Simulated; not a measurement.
**Collinear magnetic orders of hypothetical NaGdF3**

Does hypothetical NaGdF3 prefer parallel or opposed moments?

Method: PBEsol; plane-wave spin-polarised DFT, collinear, default PAW files, relaxation of atoms and cell.

This is a report of a sequence of runs, with most program output left out.

## 1. Starting point

The structure is cubic, space group Pm-3m (No. 221). The conventional cell has a = 4.785 Å, b = 4.785 Å, c = 4.785 Å, α = 90.00°, β = 90.00°, γ = 90.00°. Nearest to Na lie 12 F at 3.38 Å. Nearest to Gd lie 6 F at 2.39 Å. Nearest to F lie 2 Gd at 2.39 Å. invented: CsEuCl3 (Pm-3m) with Na for Cs, F for Cl, Gd for Eu. Farther neighbours and most contacts between anions are not listed.

## 2. Coarse relaxation

Cell and atoms are relaxed together, until forces and stress fall under their thresholds.

The input, input.yaml:

```yaml
crystal:
  lattice:
    - [4.785153, 0.0, 0.0]
    - [0.0, 4.785153, 0.0]
    - [0.0, 0.0, 4.785153]
  atoms:
    - { symbol: Na, position: [0.0, 0.0, 0.0] }
    - { symbol: Gd, position: [0.5, 0.5, 0.5], spin: 7.0 }
    - { symbol: F, position: [0.5, 0.5, 0.0] }
    - { symbol: F, position: [0.5, 0.0, 0.5] }
    - { symbol: F, position: [0.0, 0.5, 0.5] }
magnetization:
  spin_polarized: true
kpoints:
  mp_grid: { grid: [4, 4, 4] }
hamiltonian:
  xc: pbesol
scf:
  occupations: { method: fermi_dirac, width: 0.1 }
  lower_state_search: "off"
relax:
  adjacent_minimum: "off"
  f_tol: 0.05
  max_steps: 40
  cell: { stress_tol: 0.5 }
```

The run is started by

```sh
dft run input.yaml --threads 2 --pin off --max-ram 5120MiB --backend cpu --events-out ev --progress --plain --runs-dir out
```

Wall time 7.3 s (2 threads of Arm Neoverse V2, shared host); peak memory 0.38 GiB.

The steps of the relaxation:

```tsv
step	energy less that of the first step (eV)	largest force component (eV/Å)	pressure (GPa)	volume (Å³)
1	0.0000	0.0000	-6.14	109.57
2	-0.3472	0.0000	0.49	94.31
3*	-0.3319	0.0000	0.11	94.31
```

Relaxation steps marked * repeat the geometry before them on a plane-wave basis chosen anew for their cell, so energy and pressure can jump there.

Forces are held to the 48 operations that the run works with; a distortion that breaks them can't arise in this run.

```tsv
conventional cell, symmetrised	before	after	change
a (Å)	4.785	4.552	-4.9 %
b (Å)	4.785	4.552	-4.9 %
c (Å)	4.785	4.552	-4.9 %
volume (Å³/atom)	21.91	18.86	-13.9 %
```

The relaxed structure:

```cif
data_structure
_symmetry_space_group_name_H-M 'P 1'
_symmetry_Int_Tables_number 1
_cell_length_a 4.5519
_cell_length_b 4.5519
_cell_length_c 4.5519
_cell_angle_alpha 90.000
_cell_angle_beta 90.000
_cell_angle_gamma 90.000
_cell_volume 94.31
loop_
_atom_site_label
_atom_site_type_symbol
_atom_site_fract_x
_atom_site_fract_y
_atom_site_fract_z
_atom_site_occupancy
Na1 Na 0.00000 0.00000 0.00000 1
Gd2 Gd 0.50000 0.50000 0.50000 1
F3 F 0.50000 0.50000 0.00000 1
F4 F 0.50000 0.00000 0.50000 1
F5 F 0.00000 0.50000 0.50000 1
```

The relaxation ends with a pressure of 0.11 GPa.

## 3. Relaxing the structure

This relaxation starts from the cell in which the run before ended, with a plane-wave basis chosen for that cell.

input.yaml, the sections that differ from step 2:

```yaml
crystal:
  lattice:
    - [4.55187679, 0.0, 0.0]
    - [0.0, 4.55187679, 0.0]
    - [0.0, 0.0, 4.55187679]
  atoms:
    - { symbol: Na, position: [0.0, 0.0, 0.0] }
    - { symbol: Gd, position: [0.5, 0.5, 0.5], spin: 7.0 }
    - { symbol: F, position: [0.5, 0.5, 0.0] }
    - { symbol: F, position: [0.5, 0.0, 0.5] }
    - { symbol: F, position: [0.0, 0.5, 0.5] }
kpoints:
  mp_grid: { grid: [6, 6, 6] }
relax:
  adjacent_minimum: "off"
  f_tol: 0.01
  max_steps: 60
  cell: {}
# magnetization, hamiltonian, scf: as in step 2
```

Run time: 11 s. Hardware: 2 threads; peak memory 0.42 GiB.

Little changed from the start: no atom moved by 0.005 Å and no cell edge by 0.1 %.

## 4. Run 1 (ferro +)

The first start has every moment pointing the same way.

The input, input.yaml:

```yaml
crystal:
  lattice:
    - [4.55483842, 0.0, 0.0]
    - [0.0, 4.55483842, 0.0]
    - [0.0, 0.0, 4.55483842]
  atoms:
    - { symbol: Na, position: [0.0, 0.0, 0.0] }
    - { symbol: Gd, position: [0.5, 0.5, 0.5], spin: 7.0 }
    - { symbol: F, position: [0.5, 0.5, 0.0] }
    - { symbol: F, position: [0.5, 0.0, 0.5] }
    - { symbol: F, position: [0.0, 0.5, 0.5] }
magnetization:
  spin_polarized: true
kpoints:
  mp_grid: { grid: [6, 6, 6] }
hamiltonian:
  xc: pbesol
scf:
  occupations: { method: fermi_dirac, width: 0.1 }
checkpoint:
  write: ground.run
  compress: false
  write_wavefunctions: false
  write_every: 100000
output:
  write_density: true
  write_potential: true
  elf: true
  volumetric_format: npy
```

Elapsed: 5.7 s, on 2 threads; peak memory 0.44 GiB.

Site moment by atom:

```tsv
atom	site moment (μB)
Na1	0.00
Gd2	6.52
F3	0.00
F4	0.00
F5	0.00
```

The run ends ferromagnetic, with moments up to 6.52 μB.

Spin density in the ac plane at fractional y = 0.500, with atoms of Gd and F within 0.2 Å of it.

Ten even steps from '0' (0 e/Å³) to '9' (12 e/Å³), each cell a mean:
```
00000000000000
00000000000000
00000000000000
00000000000000
00000000000000
00000035200000
00000179500000
00000157300000
00000011000000
00000000000000
00000000000000
00000000000000
00000000000000
00000000000000
```
Columns run along a (4.6 Å), rows up along c (4.6 Å). Atoms in or near the plane, at fractional coordinates: Gd at (0.50, 0.50), F at (0.50, 0.00), F at (0.00, 0.50).

Valence density in the ac plane at fractional y = 0.500, with atoms of Gd and F within 0.2 Å of it. It is the smooth field of the valence electrons, not physical close to the nuclei.

Ten even steps from '_' (0 e/Å³) to '@' (13 e/Å³), each cell a mean:
```
__________..==**--__________
____________......__________
____________________________
____________________________
____________..::..__________
==::______::++**==..____..--
%%==______--%%@@**::____..**
**--______--##%%++..____..==
..________..----::________..
____________________________
____________________________
____________________________
____________--==::__________
__________..**%%==__________
```
Columns run along a (4.6 Å), rows up along c (4.6 Å). Atoms in or near the plane, at fractional coordinates: Gd at (0.50, 0.50), F at (0.50, 0.00), F at (0.00, 0.50).

ELF in the ac plane at fractional y = 0.500, with atoms of Gd and F within 0.2 Å of it. It is the smooth field of the valence electrons, not physical close to the nuclei.

Values, 14 rows by 14 columns, each cell a mean:
```
0.06 0.05 0.05 0.20 0.55 0.78 0.75 0.69 0.79 0.72 0.42 0.10 0.04 0.05
0.05 0.04 0.03 0.10 0.35 0.63 0.75 0.76 0.72 0.53 0.24 0.05 0.03 0.04
0.12 0.08 0.04 0.04 0.09 0.20 0.30 0.32 0.26 0.16 0.06 0.03 0.05 0.10
0.46 0.36 0.16 0.04 0.07 0.20 0.32 0.35 0.28 0.14 0.05 0.06 0.24 0.42
0.75 0.67 0.39 0.08 0.25 0.60 0.75 0.77 0.71 0.47 0.14 0.16 0.53 0.72
0.76 0.79 0.59 0.14 0.45 0.80 0.79 0.74 0.82 0.71 0.28 0.26 0.72 0.79
0.56 0.75 0.66 0.18 0.54 0.83 0.56 0.34 0.74 0.77 0.35 0.32 0.76 0.69
0.67 0.78 0.63 0.17 0.50 0.82 0.69 0.56 0.79 0.75 0.32 0.30 0.75 0.75
0.80 0.75 0.48 0.11 0.34 0.72 0.82 0.83 0.80 0.60 0.20 0.20 0.63 0.78
0.59 0.49 0.24 0.05 0.12 0.34 0.50 0.54 0.45 0.25 0.07 0.09 0.35 0.55
0.23 0.17 0.07 0.03 0.05 0.11 0.17 0.18 0.14 0.08 0.04 0.04 0.10 0.20
0.06 0.04 0.03 0.07 0.24 0.48 0.63 0.66 0.59 0.39 0.16 0.04 0.03 0.05
0.05 0.04 0.04 0.17 0.49 0.75 0.78 0.75 0.79 0.67 0.36 0.08 0.04 0.05
0.07 0.05 0.06 0.23 0.59 0.80 0.67 0.56 0.76 0.75 0.46 0.12 0.05 0.06
```
Columns run along a (4.6 Å), rows up along c (4.6 Å). Atoms in or near the plane, at fractional coordinates: Gd at (0.50, 0.50), F at (0.50, 0.00), F at (0.00, 0.50).

## 5. Start 2: antiferro q=(1/2,1/2,1/2) +−

Wavevectors q are in fractions of the reciprocal vectors of the first cell as typed.

Now an order with opposed moments, at the same cutoff and smearing.

The cell is doubled to 10 atoms to hold this order.

input.yaml, the sections that differ from step 4:

```yaml
crystal:
  lattice:
    - [9.10967684, 0.0, 0.0]
    - [4.55483842, 4.55483842, 0.0]
    - [4.55483842, 0.0, 4.55483842]
  atoms:
    - { symbol: Na, position: [0.0, 0.0, 0.0] }
    - { symbol: Na, position: [0.5, 0.0, 0.0] }
    - { symbol: Gd, position: [0.75, 0.5, 0.5], spin: 7.0 }
    - { symbol: Gd, position: [0.25, 0.5, 0.5], spin: -7.0 }
    - { symbol: F, position: [0.0, 0.5, 0.0] }
    - { symbol: F, position: [0.5, 0.5, 0.0] }
    - { symbol: F, position: [0.0, 0.0, 0.5] }
    - { symbol: F, position: [0.5, 0.0, 0.5] }
    - { symbol: F, position: [0.5, 0.5, 0.5] }
    - { symbol: F, position: [0.0, 0.5, 0.5] }
kpoints:
  mp_grid: { grid: [3, 6, 6] }
# magnetization, hamiltonian, scf, checkpoint: as in step 4
# output: removed
```

Elapsed: 8.1 s, on 2 threads; peak memory 0.62 GiB.

Site moment by atom:

```tsv
atom	site moment (μB)
Na1	0.00
Na2	0.00
Gd3	6.51
Gd4	-6.51
F5	0.00
F6	0.00
F7	0.00
F8	0.00
F9	0.00
F10	0.00
```

The run ends antiferromagnetic, with moments up to 6.51 μB, 0.352 meV an atom above the first run in free energy.

## 6. Run 3 (antiferro q=(0,1/2,1/2) +−)

A self-consistent run from these starting moments shows which magnetic state they lead to.

The cell is doubled to 10 atoms to hold this order.

This run holds the same structure in another cell (a 9.110 → 4.555 Å, b 6.442 → 9.110 Å, α 60.0 → 45.0°, β 45.0 → 90.0°, γ 45.0 → 90.0°).

input.yaml, the sections that differ from step 5:

```yaml
crystal:
  lattice:
    - [4.55483842, 0.0, 0.0]
    - [0.0, 9.10967684, 0.0]
    - [0.0, 4.55483842, 4.55483842]
  atoms:
    - { symbol: Na, position: [0.0, 0.0, 0.0] }
    - { symbol: Na, position: [0.0, 0.5, 0.0] }
    - { symbol: Gd, position: [0.5, 0.0, 0.5], spin: 7.0 }
    - { symbol: Gd, position: [0.5, 0.5, 0.5], spin: -7.0 }
    - { symbol: F, position: [0.5, 0.25, 0.0] }
    - { symbol: F, position: [0.5, 0.75, 0.0] }
    - { symbol: F, position: [0.5, 0.75, 0.5] }
    - { symbol: F, position: [0.5, 0.25, 0.5] }
    - { symbol: F, position: [0.0, 0.0, 0.5] }
    - { symbol: F, position: [0.0, 0.5, 0.5] }
kpoints:
  mp_grid: { grid: [6, 3, 6] }
# magnetization, hamiltonian, scf, checkpoint: as in step 5
```

Elapsed: 18 s, on 2 threads; peak memory 0.74 GiB.

Site moment by atom:

```tsv
atom	site moment (μB)
Na1	0.00
Na2	0.00
Gd3	6.52
Gd4	-6.52
F5	0.00
F6	0.00
F7	0.00
F8	0.00
F9	0.00
F10	0.00
```

The run ends antiferromagnetic, with moments up to 6.52 μB, 0.234 meV an atom above the first run in free energy.

## 7. Start 4: antiferro q=(0,0,1/2) +−

The cell is doubled to 10 atoms to hold this order.

This run holds the same structure in another cell (b 9.110 → 4.555 Å, c 6.442 → 9.110 Å, α 45.0 → 90.0°).

input.yaml, the sections that differ from step 6:

```yaml
crystal:
  lattice:
    - [4.55483842, 0.0, 0.0]
    - [0.0, 4.55483842, 0.0]
    - [0.0, 0.0, 9.10967684]
  atoms:
    - { symbol: Na, position: [0.0, 0.0, 0.0] }
    - { symbol: Na, position: [0.0, 0.0, 0.5] }
    - { symbol: Gd, position: [0.5, 0.5, 0.25], spin: 7.0 }
    - { symbol: Gd, position: [0.5, 0.5, 0.75], spin: -7.0 }
    - { symbol: F, position: [0.5, 0.5, 0.0] }
    - { symbol: F, position: [0.5, 0.5, 0.5] }
    - { symbol: F, position: [0.5, 0.0, 0.25] }
    - { symbol: F, position: [0.5, 0.0, 0.75] }
    - { symbol: F, position: [0.0, 0.5, 0.25] }
    - { symbol: F, position: [0.0, 0.5, 0.75] }
kpoints:
  mp_grid: { grid: [6, 6, 3] }
# magnetization, hamiltonian, scf, checkpoint: as in step 6
```

Run time: 15 s. Hardware: 2 threads; peak memory 0.69 GiB; 30 s of CPU time.

The run ends antiferromagnetic, with moments up to 6.52 μB, 0.131 meV an atom above the first run in free energy.

## 8. Energies of the orders

Lowest of the starts tried; no proof of the ground state. Ranking, by row:

```tsv
typed order	final state	order kept	energy over the lowest (meV an atom)	energy (meV a magnetic atom)	largest moment (μB)	net moment (μB a cell)	atoms
ferro +	ferromagnetic	yes	0	0	6.516	6.709	5
antiferro q=(0,0,1/2) +-	antiferromagnetic	yes	0.131	0.653	6.516	0	10
antiferro q=(0,1/2,1/2) +-	antiferromagnetic	yes	0.234	1.17	6.515	0	10
antiferro q=(1/2,1/2,1/2) +-	antiferromagnetic	yes	0.352	1.76	6.515	0	10
```

## 9. Against a Heisenberg model

Couplings from a run on the lowest state (constrained moments), for some of the shells:

```tsv
pair	distance (Å)	mean J (meV)	range within the shell (meV)
Gd–Gd	4.55	0.252	0
Gd–Gd	6.44	-1.9e-4	0
Gd–Gd	7.89	-1.0e-4	0
Gd–Gd	9.11	-4.4e-4	0
```

With E = −Σ J e·e over ordered pairs, summed pair by pair out to 10.18 Å, the orders cost (meV a magnetic atom):

```tsv
typed order	self-consistent	from the couplings
ferro +	0.0	0.0
antiferro q=(0,0,1/2) +-	0.7	1.0
antiferro q=(0,1/2,1/2) +-	1.2	2.0
antiferro q=(1/2,1/2,1/2) +-	1.8	3.0
```

## 10. What came out

- lowest state found: ferromagnetic (typed ferro +)
- largest site moment in that state: 6.52 μB
- net moment a cell in that state: 6.71 μB
- next state: antiferromagnetic, 0.653 meV a magnetic atom higher

**Reading.** Of the runs that finished, the ferromagnetic state from the start «ferro +» lies lowest, with moments up to 6.52 μB, 0.65 meV a magnetic atom below the next, an antiferromagnetic state. The two lowest states lie so close that the mesh, the functional or spin–orbit coupling could swap them. The moments on Gd change by no more than 1 % between the orders, so they keep their size. The couplings rank the orders as the self-consistent runs do; the largest miss is 1.27 meV, on an order at 1.76 meV. These are free energies at a smearing of 0.1 eV. Over both relaxations the volume changed by -13.8 %. The shortest Gd–Gd distance went from 4.79 to 4.55 Å.

To bear in mind: Only free energies at a smearing of 0.1 eV are compared; with states at the Fermi level the differences shift at zero width. Only the starts of this study were tried, which is no proof of the ground state: further patterns and wavevectors are not in the ranking. Without a U the 4f levels lie too near the Fermi level, which distorts moments, couplings and any orbital moment. The 4f shell is half filled, so it carries no orbital moment to first order.

[Logs and program files are shortened in this print: banners, set-up blocks, solver, clock and traceback lines can be left out without a mark of their own.]

[Logs are printed without paths, hosts, clocks, repeated set-up lines and the standing remarks that a program may print on its own settings, such as how far it seeks lower states.]

[Hosts, paths, dates, database ids (printed as entryN), source tags and the programs' standing remarks are cut or masked in the printed files.]

[Where a cell is said to come from a database of computed structures, the database is the Materials Project.]
